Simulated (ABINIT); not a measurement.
Planning a run of ABINIT 10.8.3 on NaCoO2 (R-3m). The input:

```
acell 3*1.0 Angstrom
rprim 
  1.440684582185 0.831779631315 5.146655142004
  -1.440684582185 0.831779631315 5.146655142004
  0.000000000000 -1.663559262711 5.146655141991
ntypat 3
znucl 11 27 8
natom 4
typat 1 2 3 3
xred 
  0.000000000000 0.000000000000 0.000000000000
  0.500000000000 0.500000000000 0.500000000000
  0.230592940000 0.230592940000 0.230592940000
  0.769407060000 0.769407060000 0.769407060000
pp_dirpath "pseudos"
pseudos "Na.upf, Co.upf, O.upf"
ecut 42
ngkpt 4 4 4
nshiftk 1
shiftk 0 0 0
kptopt 1
chksymbreak 0
istwfk *1
occopt 1
irdwfk 1
optdriver 3
nband 43
ecuteps 3.9
inclvkb 2
awtr 1
symchi 1
indata_prefix "in"
outdata_prefix "out"
tmpdata_prefix "tmp"
```

```sh
OMP_NUM_THREADS=1 mpirun -n 8 abinit run.abi > log
```

Question: Estimate wall time and host memory on 8 MPI ranks of Arm Neoverse V2, shared host.

It took 22 s; on shared hardware allow 11 s to 45 s. Peak host memory was 3.1 GiB.

[Paths, hosts, dates, memory and timing lines, banners, echoed tables and standing remarks are left out of the program output.]

[Logs are printed without paths, hosts, clocks, repeated set-up lines and the standing remarks that a program may print on its own settings, such as how far it seeks lower states.]

[Runs of the session that timed out or met a known fault of the program may be left out.]

[Hosts, paths, dates, database ids (printed as entryN), source tags and the programs' standing remarks are cut or masked in the printed files.]

[G0W0 gaps are taken among the corrected bands and points alone; a level outside them can change the order at an edge.]

[Where the unnamed code stands beside ABINIT at settings called matched, ABINIT's density can come from a denser mesh and the files from another edition; pairs whose starting gaps differed by over 0.03 eV were left out, so agreement reads better than it is.]
